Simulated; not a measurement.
## Charge state −2 of V_B-H1 in BP (F-43m)

Aim: the structure, spin and electronic states of V_B-H1 in BP (F-43m) with charge −2. The model is a cell of 64 host atoms with 1 B taken out and 1 H put in.

Program: an electronic-structure code. Level of theory: plane-wave PAW DFT, r2SCAN; relaxation and single points of a defect supercell at fixed charge in a uniform background. Results are calculated unless marked as measured.

## Step 1: Set-up

The cell holds 64 atoms: 31 B, 32 P and 1 H. Cell: a = 9.073 Å, b = 9.073 Å, c = 9.073 Å, α = 90.0°, β = 90.0°, γ = 90.0°. It derives from BP (space group F-43m). Nearest the centre at fractional (0.500, 0.500, 0.500): H64 at 0.53 Å, P8 at 1.96 Å, P46 at 1.96 Å, P31 at 1.96 Å, P53 at 1.96 Å, B57 at 3.21 Å, B58 at 3.21 Å, B59 at 3.21 Å. The cell carries charge −2.

As a file:

```xyz
64
Lattice="9.0728 0.0000 0.0000 0.0000 0.0000 -9.0728 0.0000 9.0728 0.0000" Properties=species:S:1:pos:R:3 pbc="T T T"
B     0.0000    0.0000    0.0000
B     0.0000    2.2682   -2.2682
B     2.2682    2.2682    0.0000
B     2.2682    0.0000   -2.2682
P     1.1341    3.4023   -1.1341
P     1.1341    1.1341   -3.4023
P     3.4023    1.1341   -1.1341
P     3.4023    3.4023   -3.4023
B     0.0000    4.5364    0.0000
B     0.0000    6.8046   -2.2682
B     2.2682    6.8046    0.0000
B     2.2682    4.5364   -2.2682
P     1.1341    7.9387   -1.1341
P     1.1341    5.6705   -3.4023
P     3.4023    5.6705   -1.1341
P     3.4023    7.9387   -3.4023
B     0.0000    0.0000   -4.5364
B     0.0000    2.2682   -6.8046
B     2.2682    2.2682   -4.5364
B     2.2682    0.0000   -6.8046
P     1.1341    3.4023   -5.6705
P     1.1341    1.1341   -7.9387
P     3.4023    1.1341   -5.6705
P     3.4023    3.4023   -7.9387
B     0.0000    4.5364   -4.5364
B     0.0000    6.8046   -6.8046
B     2.2682    6.8046   -4.5364
B     2.2682    4.5364   -6.8046
P     1.1341    7.9387   -5.6705
P     1.1341    5.6705   -7.9387
P     3.4023    5.6705   -5.6705
P     3.4023    7.9387   -7.9387
B     4.5364    0.0000    0.0000
B     4.5364    2.2682   -2.2682
B     6.8046    2.2682    0.0000
B     6.8046    0.0000   -2.2682
P     5.6705    3.4023   -1.1341
P     5.6705    1.1341   -3.4023
P     7.9387    1.1341   -1.1341
P     7.9387    3.4023   -3.4023
B     4.5364    4.5364    0.0000
B     4.5364    6.8046   -2.2682
B     6.8046    6.8046    0.0000
B     6.8046    4.5364   -2.2682
P     5.6705    7.9387   -1.1341
P     5.6705    5.6705   -3.4023
P     7.9387    5.6705   -1.1341
P     7.9387    7.9387   -3.4023
B     4.5364    0.0000   -4.5364
B     4.5364    2.2682   -6.8046
B     6.8046    2.2682   -4.5364
B     6.8046    0.0000   -6.8046
P     5.6705    3.4023   -5.6705
P     5.6705    1.1341   -7.9387
P     7.9387    1.1341   -5.6705
P     7.9387    3.4023   -7.9387
B     4.5364    6.8046   -6.8046
B     6.8046    6.8046   -4.5364
B     6.8046    4.5364   -6.8046
P     5.6705    7.9387   -5.6705
P     5.6705    5.6705   -7.9387
P     7.9387    5.6705   -5.6705
P     7.9387    7.9387   -7.9387
H     4.2309    4.2309   -4.2309
```

Known beforehand: the electronic dielectric constant, 9.30, and the static one, 9.45, computed on the host (DFPT, PBEsol, on the LDA cell), and a cell off the functional's own equilibrium shifts the ionic part.

The cell's shortest repeat is 9.1 Å.

The run is spin-polarised, with the moment locked to 2 μB.

## Step 2: Relaxation, r2SCAN

Each atom starts 0.05 Å or so off its site in a random direction: a symmetric start keeps its symmetry, and would miss off-centre moves and Jahn–Teller distortions. Forces are taken at the zone centre alone. The cell holds 2 electrons more than the neutral one, with a uniform background that keeps it neutral on the whole. The moment is locked at 2 μB to get this spin state; other moments, where tried, are runs of their own.

Input file qm2_M2.relax_smeared/input.yaml:

```yaml
crystal:
  lattice:
    - [4.53640391, 0.0, 0.0]
    - [0.0, 0.0, -4.53640391]
    - [0.0, 4.53640391, 0.0]
  atoms:
    - { symbol: B, position: [0.0, 0.0, 0.0] }
    - { symbol: B, position: [0.0, 0.5, 0.5] }
    - { symbol: B, position: [0.5, 0.0, 0.5] }
    - { symbol: B, position: [0.5, 0.5, 0.0] }
    - { symbol: P, position: [0.25, 0.25, 0.75] }
    - { symbol: P, position: [0.25, 0.75, 0.25] }
    - { symbol: P, position: [0.75, 0.25, 0.25] }
    - { symbol: P, position: [0.75, 0.75, 0.75] }
  supercell: [2, 2, 2]
  defects:
    - { vacancy: 56 }
    - { interstitial: { symbol: H, position: [0.466325, 0.466325, 0.466325] } }
total_charge: -2
basis:
  ecutwfc: 500
  xc_grid: 2
hamiltonian:
  xc: r2scan
kpoints:
  mp_grid: { grid: [1, 1, 1] }
magnetization:
  spin_polarized: true
  initial_magnetization: 2
  spin_locking: { lock_magnetization: hard }
scf:
  occupations: { method: fermi_dirac, width: 0.01 }
  max_iter: 80
output:
  forces: true
  charged_corrections:
    epsilon: 9.3
    static_epsilon: 9.45
    defect_position: [0.5, 0.5, 0.5]
relax:
  f_tol: 0.01
  max_steps: 80
  random_displacement: { amplitude: 0.05, seed: 3309 }
checkpoint:
  write: "../qm2_M2.relax_smeared.run"
  compress: false
  write_wavefunctions: true
  write_every: 100000
```

The run is started by

```
> dft run input.yaml --threads 4 --pin off --max-ram 7536MiB --backend cpu --events-out ev --progress --plain --runs-dir out
```

Numbers of over 12 decimals in the logs are rounded to 6 here.

What it wrote:

```text
[... repeated set-up lines and file paths are left out, and long positions are rounded to six places ...]
Warning: This run holds its total moment fixed (magnetization.spin_locking.lock_magnetization: hard) and mixes its density by anderson or broyden (scf.mixing.algorithm, typed or taken by auto). [...]
Engine: dft, aarch64-unknown-linux-gnu
Pseudopotentials: kind: paw
Pseudopotential: B, paw, valence charge 3, recommended cutoff 500 eV (meta_gga), B.paw
Pseudopotential: P, paw, valence charge 5, recommended cutoff 500 eV (meta_gga), P.paw
Pseudopotential: H, paw, valence charge 1, recommended cutoff 500 eV (meta_gga), H.paw
Functional definition: r2SCAN
  parameter k0 = 0.174
  parameter k1 = 0.065
  parameter a1 = 4.9479
  exchange = r2scan_x(k0 = k0, k1 = k1, a1 = a1)
  correlation = r2scan_c
Crystal: 64 atoms, lattice volume = 746.836 Å³
Basis set: ecut = 500 eV, 18949 PW (Γ), exchange–correlation on 144×144×144 points (8 copies of the dense FFT grid, shifted against one another)
Bands: 193, of which v1, the nominal top of the filled ones, is band 128 counted from 1 (127 counted from 0)
Symmetry: 1 space group operations
k-points: 1
Non-local potential: B, projectors of the file, l = 0: 2, l = 1: 2, l = 2: 1
Non-local potential: P, projectors of the file, l = 0: 2, l = 1: 2, l = 2: 2
Non-local potential: H, projectors of the file, l = 0: 2, l = 1: 1
PAW form: soft (Blöchl's): semilocal exchange-correlation on the pseudo side does not see the compensation charge
PAW frozen core: B, regenerated for the run's functional (the file was generated under x = pbe(κ = 0.804, μ = 0.219515), c = pbe(β = 0.066725))
PAW frozen core: P, regenerated for the run's functional (the file was generated under x = pbe(κ = 0.804, μ = 0.219515), c = pbe(β = 0.066725))
PAW one-centre angular grid: B, 302 points (default); XC on 160 Gauss nodes
PAW one-centre angular grid: P, 302 points (default); XC on 160 Gauss nodes
PAW one-centre angular grid: H, 302 points (default); XC on 160 Gauss nodes
Initial density: superposition of atomic densities (chi_scale 0.1, normalization cell)
Starting moments: Σ|m| = 2 μB on 64 of 64 sites
Initial wavefunctions: pseudopotential atomic-orbital guess
Functional: x = r2scan, c = r2scan; τ floored in thin density (d = 2e-4 eV/Å³)
SCF iter   1: F=—  HF=-29173.100042 eV  |F-HF|=—  |Δ(HF+E_count)|=         —  Δρ=4.37e-2 (↑4.34e-2 ↓4.37e-2)  dr2=5.88e1  dr2_τ=1.72e0  dr2_m=4.30e-2  M=2.000 μB ∫|m|=2.002 μB  β_m=1.20  ethr=3.10e-3  ⟨swp⟩=7.0  Hψ=1964  notcnv=0  defer=46
preconditioner: auto → Resta (q_TF=auto, 2.282 Å⁻¹)  ε∞=4.5  [insulator: Δε(μ)=0.029 eV  Ē_g=11.621 eV  σ=0.010 eV  W_gap=0.61  n_scr=146 (ndim 8)  ℏωp=21.7 eV  f_vac=0.000  D(μ)=49.44/eV (n_scr^D=484)  ε∞_Penn≈4.5]
spin=Collinear: Resta preconditioning applied to the charge; magnetization (m = ρ↑ − ρ↓) channel mixes plain (no charge-response kernel on spin).
SCF iter   2: F=—  HF=-29165.080138 eV  |F-HF|=—  |Δ(HF+E_count)|=    8.02e0  Δρ=3.01e-2 (↑3.00e-2 ↓3.01e-2)  dr2=2.66e1  dr2_τ=4.93e-2  dr2_m=3.12e-3  M=2.000 μB ∫|m|=2.143 μB  β_m=1.20  ethr=3.10e-3  ⟨swp⟩=2.0  Hψ=677  notcnv=0  defer=110  κ⁻¹=1.0e0(r=1)
SCF iter   3: F=—  HF=-29160.922730 eV  |F-HF|=—  |Δ(HF+E_count)|=    4.16e0  Δρ=1.06e-2 (↑1.05e-2 ↓1.06e-2)  dr2=2.97e0  dr2_τ=1.18e-2  dr2_m=4.25e-3  M=2.000 μB ∫|m|=2.364 μB  β_m=1.20  ethr=3.10e-3  ⟨swp⟩=2.0  Hψ=552  notcnv=0  defer=110  κ⁻¹=5.8e-2(r=2)
SCF iter   4: F=—  HF=-29160.880717 eV  |F-HF|=—  |Δ(HF+E_count)|=   4.20e-2  Δρ=5.47e-3 (↑5.34e-3 ↓5.47e-3)  dr2=9.06e-1  dr2_τ=2.26e-3  dr2_m=2.28e-3  M=2.000 μB ∫|m|=2.276 μB  β_m=1.20  ethr=1.16e-3  ⟨swp⟩=2.5  Hψ=482  notcnv=0  defer=110  κ⁻¹=7.8e-3(r=3)
SCF iter   5: F=—  HF=-29160.837919 eV  |F-HF|=—  |Δ(HF+E_count)|=   4.28e-2  Δρ=2.18e-3 (↑1.45e-3 ↓2.18e-3)  dr2=1.55e-1  dr2_τ=7.10e-4  dr2_m=3.24e-3  M=2.000 μB ∫|m|=2.224 μB  β_m=1.20  ethr=3.54e-4  ⟨swp⟩=3.0  Hψ=513  notcnv=0  defer=110  κ⁻¹=6.3e-4(r=4)
SCF iter   6: F=—  HF=-29160.833336 eV  |F-HF|=—  |Δ(HF+E_count)|=   4.58e-3  Δρ=1.77e-3 (↑1.23e-3 ↓1.77e-3)  dr2=1.13e-1  dr2_τ=3.54e-4  dr2_m=1.04e-3  M=2.000 μB ∫|m|=2.238 μB  β_m=1.20  ethr=6.07e-5  ⟨swp⟩=2.5  Hψ=489  notcnv=0  defer=110  κ⁻¹=2.6e-4(r=5)
SCF iter   7: F=—  HF=-29160.809298 eV  |F-HF|=—  |Δ(HF+E_count)|=   2.40e-2  Δρ=9.03e-4 (↑7.61e-4 ↓9.03e-4)  dr2=1.71e-2  dr2_τ=2.27e-4  dr2_m=2.58e-3  M=2.000 μB ∫|m|=2.238 μB  β_m=1.20  ethr=4.42e-5  ⟨swp⟩=3.5  Hψ=570  notcnv=0  defer=110  κ⁻¹=7.8e-5(r=6)
SCF iter   8: F=—  HF=-29160.830114 eV  |F-HF|=—  |Δ(HF+E_count)|=   2.08e-2  Δρ=1.99e-3 (↑4.55e-4 ↓1.99e-3)  dr2=7.46e-2  dr2_τ=4.44e-4  dr2_m=7.50e-3  M=2.000 μB ∫|m|=2.211 μB  β_m=1.20  ethr=6.68e-6  ⟨swp⟩=4.0  Hψ=586  notcnv=0  defer=110  κ⁻¹=3.0e-5(r=7)
SCF iter   9: F=—  HF=-29160.835395 eV  |F-HF|=—  |Δ(HF+E_count)|=   5.28e-3  Δρ=1.65e-3 (↑4.59e-4 ↓1.65e-3)  dr2=5.15e-2  dr2_τ=3.28e-4  dr2_m=4.87e-3  M=2.000 μB ∫|m|=2.224 μB  β_m=1.20  ethr=6.68e-6  ⟨swp⟩=2.5  Hψ=611  notcnv=0  defer=110  κ⁻¹=1.8e-5(r=8)
SCF iter  10: F=—  HF=-29160.836272 eV  |F-HF|=—  |Δ(HF+E_count)|=   8.77e-4  Δρ=1.55e-3 (↑4.63e-4 ↓1.55e-3)  dr2=4.55e-2  dr2_τ=3.02e-4  dr2_m=4.24e-3  M=2.000 μB ∫|m|=2.224 μB  β_m=1.20  ethr=6.68e-6  ⟨swp⟩=1.5  Hψ=282  notcnv=0  defer=110  κ⁻¹=3.3e-7(r=8)
SCF iter  11: F=—  HF=-29160.837200 eV  |F-HF|=—  |Δ(HF+E_count)|=   9.29e-4  Δρ=1.33e-3 (↑4.41e-4 ↓1.33e-3)  dr2=3.21e-2  dr2_τ=2.39e-4  dr2_m=3.15e-3  M=2.000 μB ∫|m|=2.214 μB  β_m=1.20  ethr=6.68e-6  ⟨swp⟩=3.5  Hψ=522  notcnv=0  defer=110  κ⁻¹=3.5e-6(r=8)
SCF iter  12: F=—  HF=-29160.841946 eV  |F-HF|=—  |Δ(HF+E_count)|=   4.75e-3  Δρ=4.98e-4 (↑2.39e-4 ↓4.98e-4)  dr2=4.94e-3  dr2_τ=4.35e-5  dr2_m=4.01e-4  M=2.000 μB ∫|m|=2.231 μB  β_m=1.20  ethr=6.68e-6  ⟨swp⟩=4.5  Hψ=598  notcnv=0  defer=110  κ⁻¹=7.9e-6(r=8)
SCF iter  13: F=—  HF=-29160.842553 eV  |F-HF|=—  |Δ(HF+E_count)|=   6.06e-4  Δρ=2.70e-4 (↑1.29e-4 ↓2.70e-4)  dr2=1.48e-3  dr2_τ=1.21e-5  dr2_m=1.26e-4  M=2.000 μB ∫|m|=2.242 μB  β_m=1.20  ethr=1.93e-6  ⟨swp⟩=2.5  Hψ=545  notcnv=0  defer=110  κ⁻¹=3.1e-5(r=8)
SCF iter  14: F=—  HF=-29160.843380 eV  |F-HF|=—  |Δ(HF+E_count)|=   8.27e-4  Δρ=1.74e-4 (↑6.86e-5 ↓1.74e-4)  dr2=5.22e-4  dr2_τ=2.87e-6  dr2_m=4.39e-5  M=2.000 μB ∫|m|=2.245 μB  β_m=1.20  ethr=5.79e-7  ⟨swp⟩=3.0  Hψ=600  notcnv=0  defer=110  κ⁻¹=2.0e-5(r=8)
SCF iter  15: F=—  HF=-29160.843449 eV  |F-HF|=—  |Δ(HF+E_count)|=   6.97e-5  Δρ=5.35e-5 (↑4.37e-5 ↓5.35e-5)  dr2=4.39e-5  dr2_τ=3.00e-7  dr2_m=1.73e-6  M=2.000 μB ∫|m|=2.241 μB  β_m=1.20  ethr=2.04e-7  ⟨swp⟩=2.5  Hψ=579  notcnv=0  defer=110  κ⁻¹=4.0e-5(r=8)
[...]
relax step  14: F+E_penalty+E_count = -29162.72415726 eV  Δ(F+E_penalty+E_count) = -4.153e-3 eV  max|allowed force component| = 2.255e-2 eV/Å  Δτ_max = 0.0483 Å  (11 SCF iters, accepted)
relax step  15: F+E_penalty+E_count = -29162.72432023 eV  Δ(F+E_penalty+E_count) = -1.630e-4 eV  max|allowed force component| = 2.004e-2 eV/Å  Δτ_max = 0.0225 Å  (10 SCF iters, accepted)
relax step  16: F+E_penalty+E_count = -29162.72443150 eV  Δ(F+E_penalty+E_count) = -1.113e-4 eV  max|allowed force component| = 1.755e-2 eV/Å  Δτ_max = 0.0121 Å  (9 SCF iters, accepted)
relax step  17: F+E_penalty+E_count = -29162.72451624 eV  Δ(F+E_penalty+E_count) = -8.474e-5 eV  max|allowed force component| = 1.469e-2 eV/Å  Δτ_max = 0.0079 Å  (7 SCF iters, dr2 threshold 2.36e-7 eV, accepted)
relax step  18: F+E_penalty+E_count = -29162.72457411 eV  Δ(F+E_penalty+E_count) = -5.787e-5 eV  max|allowed force component| = 6.832e-3 eV/Å  Δτ_max = 0.0074 Å  (7 SCF iters, dr2 threshold 1.51e-7 eV, accepted)
iter 1 solved again at ethr=5.11e-12 eV; its pass at ethr=3.10e-3 eV (dr2=1.31e-8 eV) is discarded
SCF iter   1: F=—  HF=-29162.724574 eV  |F-HF|=—  |Δ(HF+E_count)|=         —  Δρ=7.15e-7 (↑7.12e-7 ↓7.15e-7)  dr2=1.31e-8  dr2_τ=1.14e-10  dr2_m=9.81e-11  M=2.000 μB ∫|m|=2.246 μB  β_m=1.20  ethr=5.11e-12  ⟨swp⟩=1.5  Hψ=1073  notcnv=0  defer=115
SCF iter   2: F=-29162.724574 eV  HF=-29162.724574 eV  |F-HF|=3.41e-9  |Δ(HF+E_count)|=   3.03e-9  Δρ=5.42e-7 (↑5.35e-7 ↓5.42e-7)  dr2=7.26e-9  dr2_τ=6.14e-11  dr2_m=9.29e-12  M=2.000 μB ∫|m|=2.247 μB  ethr=5.11e-12  ⟨swp⟩=3.0  Hψ=653  notcnv=0
SCF 19 converged in 2 iterations: F = -29162.724574 eV  dr2 = 7.26e-9
relax step  19: F+E_penalty+E_count = -29162.72457411 eV  Δ(F+E_penalty+E_count) = -1.848e-9 eV  max|allowed force component| = 6.832e-3 eV/Å  Δτ_max = 0.0000 Å  (2 SCF iters, accepted)
NSCF: frozen V_eff on 1 k-points
the band table was solved once a step of the walk had ended and its energy, with any forces and stress, was formed, with the checks that follow a solve (2111 applications of the Hamiltonian). They found nothing against the state; [...]
iter 1 solved again at ethr=2.82e-12 eV; its pass at ethr=3.10e-3 eV (dr2=7.21e-9 eV) is discarded
SCF iter   1: F=—  HF=-29162.724574 eV  |F-HF|=—  |Δ(HF+E_count)|=         —  Δρ=5.42e-7 (↑5.35e-7 ↓5.42e-7)  dr2=7.22e-9  dr2_τ=6.15e-11  dr2_m=1.00e-11  M=2.000 μB ∫|m|=2.247 μB  β_m=1.20  ethr=2.82e-12  ⟨swp⟩=2.5  Hψ=1328  notcnv=0
SCF iter   2: F=-29162.724574 eV  HF=-29162.724574 eV  |F-HF|=2.38e-9  |Δ(HF+E_count)|=   1.75e-9  Δρ=4.12e-7 (↑4.12e-7 ↓4.12e-7)  dr2=4.21e-9  dr2_τ=3.58e-11  dr2_m=1.44e-12  M=2.000 μB ∫|m|=2.247 μB  ethr=2.82e-12  ⟨swp⟩=2.0  Hψ=612  notcnv=0
SCF 20 converged in 2 iterations: F = -29162.724574 eV  dr2 = 4.21e-9
NSCF: frozen V_eff on 1 k-points
the band table was solved once a step of the walk had ended and its energy, with any forces and stress, was formed, with the checks that follow a solve (1475 applications of the Hamiltonian). They found nothing against the state; [...]
SCF converged after 2 iterations
Stability not checked: this state was not tested for a lower state beside it, because the mixer in use, unlike msr1, does not test its closes by its own steps (another_mixer; see scf.mixing.algorithm and scf.lower_state_search)
Magnetization: 2.0000 μB (129.0000 up, 127.0000 down)
Absolute magnetization: 2.2529 μB (∫|ρ↑−ρ↓|, with the PAW one-centre terms)
Spin contamination: 0.0080 ħ² per cell (⟨S²⟩ above its minimum at these occupations)
Per-site moments (μB) at R_I (Å): [(0.00147976, 0.808749), (0.00690667, 0.808713), (0.00691, 0.808745), [... 61 left out ...]
Free energy (F): -29162.724574 eV
Harris-Foulkes:  -29162.724574 eV  (|F-HF|=2.38e-9)
Internal energy: -29162.724530 eV  (E = F + TS)
E sigma→0 (E₀):  -29162.724552 eV
Entropy (-TS):   -0.000044 eV (-0.001 meV/atom)
Fermi energy:    10.344590 (↑ 10.552400, ↓ 9.916997) eV
--- Per-component energies (eV) ---
  E_band       = 612.760938
  E_kinetic    = 3912.086877
  E_local      = -2207.708096  (includes V_loc(G=0)·N_el)
  E_nonlocal   = 1408.105230
  E_hartree    = 573.356491
  E_xc         = -2916.714511
  E_vxc        = -3465.697085  (∫ρ·V_xc dr)
  E_paw        = -20909.055301  (= ΣΔE_a)
  E_vpaw       = -339.159562  (= ΣTr[D̂ρ^β])
  E_aug_tail   = -0.000423  (compensation charges beyond the density's cutoff)
  E_vtau       = 158.421018  (kinetic-family band-sum trace: ∫τ·v_τ [+ j·A + Jᵃ·Aᵃ] dr)
  E_ewald      = -9019.316144
  E_core_change = -3.478653  (= ΣΔE_core)
  E_smearing   = -0.000044  (= −TS)
  E_closure    = -0.000000  (closes the sum)
  E_deformation_potential = -32.237729  (in the stress; not in F)
  Σ components = -29162.724574   (vs F -29162.724574, Δ=0.00e0)
--- Forces (eV/Å), atoms counted from 1 ---
  atom   1  B     -0.00013514    -0.00053026    -0.00041059
  atom   2  B      0.00019704    -0.00110191    -0.00016465
  [... 5 atoms left out ...]
  atom   8  P      0.00227832    -0.00149066    -0.00178169
  [... 3 atoms left out ...]
  atom  12  B      0.00172735     0.00040300    -0.00117182
  [... 6 atoms left out ...]
  atom  19  B     -0.00033296    -0.00150626    -0.00011900
  [... 7 atoms left out ...]
  atom  27  B      0.00092453     0.00037125    -0.00008690
  [... 3 atoms left out ...]
  atom  31  P      0.00050461     0.00323738    -0.00008661
  [... 10 atoms left out ...]
  atom  42  B      0.00011282    -0.00050750     0.00091781
  [... 1 atom left out ...]
  atom  44  B      0.00008273    -0.00142171     0.00005505
  [... 1 atom left out ...]
  atom  46  P     -0.00010188     0.00260167    -0.00047243
  [... 6 atoms left out ...]
  atom  53  P     -0.00147205    -0.00066368     0.00260424
  [... 10 atoms left out ...]
  atom  64  H      0.00023776    -0.00278025    -0.00017218
  max |Σ_I F_I| component: 4.93e-3 eV/Å
--- Charged-cell corrections in eV (Makov–Payne, q = -2.000 e, ε = 9.450) ---
  F (periodic)     = -29162.724574  (uncorrected; the corrections below are reported, never added to it)
  E_corr1          = +0.953044  (monopole, q²α_M/2εL)
  F Makov-Payne    = -29161.771530  (F + E_corr1; no measured alignment; for a localised charge, not one spread in a band: unchecked)
  no potential alignment in this run, which stands beside a crystal: run the host's input off dft write-host-input, and read the two finished runs by dft place-levels (neither reads a slab, a wire or a sheet, whose cell leaves a vacuum)
--- Band table (eV) ---
  k-point 0 ↑: bands = ["-7.1699", "-5.6985", "-5.6743", "-5.6489", [... 185 left out ...] "16.1266", "16.1795", "16.2624", "16.2720"]
  k-point 0 ↓: bands = ["-7.1255", "-5.6527", "-5.6301", "-5.6044", [... 185 left out ...] "16.1923", "16.2134", "16.2874", "16.2923"]
--- Relaxed structure (19 steps of the walk, 16 accepted, 0 SCFs on fresh bases) ---
  F+E_penalty+E_count = -29162.72457411 eV   max|allowed force component| = 6.832e-3 eV/Å
  atoms:
    - { symbol: B, position: [-0.000341, -0.000473, 0.001600] }
    - { symbol: B, position: [-0.000360, 0.249648, 0.251866] }
    [... 5 atoms left out ...]
    - { symbol: P, position: [0.373755, 0.373628, 0.369611] }
    [... 3 atoms left out ...]
    - { symbol: B, position: [0.250758, 0.250632, 0.500194] }
    [... 6 atoms left out ...]
    - { symbol: B, position: [0.247812, 0.498410, 0.248050] }
    [... 7 atoms left out ...]
    - { symbol: B, position: [0.248981, 0.500871, 0.753045] }
    [... 3 atoms left out ...]
    - { symbol: P, position: [0.372431, 0.626547, 0.633598] }
    [... 10 atoms left out ...]
    - { symbol: B, position: [0.500999, 0.248863, 0.753051] }
    [... 1 atom left out ...]
    - { symbol: B, position: [0.748212, 0.251006, 0.500999] }
    [... 1 atom left out ...]
    - { symbol: P, position: [0.626680, 0.372304, 0.633602] }
    [... 6 atoms left out ...]
    - { symbol: P, position: [0.624925, 0.624802, 0.371458] }
    [... 10 atoms left out ...]
    - { symbol: H, position: [0.495407, 0.495283, 0.405551] }
```

Wall time 5.1 min (4 threads of Arm Neoverse V2, shared host); peak memory 1.6 GiB.

The steps of the relaxation:

```csv
step,energy less that of the first step (eV),largest force component (eV/Å)
1,0.0000,1.7402
2,-1.4353,0.8807
3,-1.8187,0.1886
4,-1.7807,0.6029
5,-1.8363,0.1725
6,-1.8466,0.1075
7,-1.8543,0.1239
8,-1.8625,0.0813
9,-1.8681,0.0552
10,-1.8720,0.0760
11,-1.8562,0.2825
12,-1.8765,0.1506
13,-1.8763,0.1056
14,-1.8807,0.0225
15,-1.8809,0.0200
16,-1.8810,0.0176
17,-1.8811,0.0147
18,-1.8811,0.0068
19,-1.8811,0.0068
```

Relaxation steps 4, 11, 13 were tried and not accepted.

The atoms that moved most (Å, from the sites as typed, ahead of the random displacement, the mean shift of all atoms taken out):

```csv
atom,dx,dy,dz,length
H64,0.263,-0.554,-0.263,0.667
P46,0.014,0.075,0.025,0.080
P31,-0.025,0.075,-0.014,0.080
P8,-0.013,-0.052,0.013,0.055
P53,-0.002,-0.035,0.002,0.035
B34,-0.015,-0.020,0.021,0.033
B19,-0.021,-0.020,0.015,0.033
P45,-0.015,0.018,0.017,0.029
```

The largest force component ends at 0.0068 eV/Å, within the tolerance of 0.01 eV/Å. The energy fell by 1.88 eV, counted from the randomly displaced start.

Neighbours of the ideal centre at the end:

```csv
atom,distance (Å)
H64,0.859
P53,1.982
P8,2.006
P31,2.032
P46,2.033
B28,3.188
B44,3.190
B59,3.195
B12,3.199
B50,3.223
B51,3.224
B57,3.226
B58,3.227
B27,3.234
B19,3.234
B42,3.235
```

Neighbours of the added atoms: H64: P8 1.59, P53 1.69, P31 2.64 Å.

[end of part 1 of 2]

[Logs are printed without paths, hosts, clocks, repeated set-up lines and the standing remarks that a program may print on its own settings, such as how far it seeks lower states.]

[Hosts, paths, dates, database ids (printed as entryN), source tags and the programs' standing remarks are cut or masked in the printed files.]

[A defect's name tells the site on which it was built; relaxed atoms can leave that site.]

[For some hosts the program warned that the k-mesh of the response run may be too coarse for force constants and the static dielectric constant; such warnings are not shown here.]
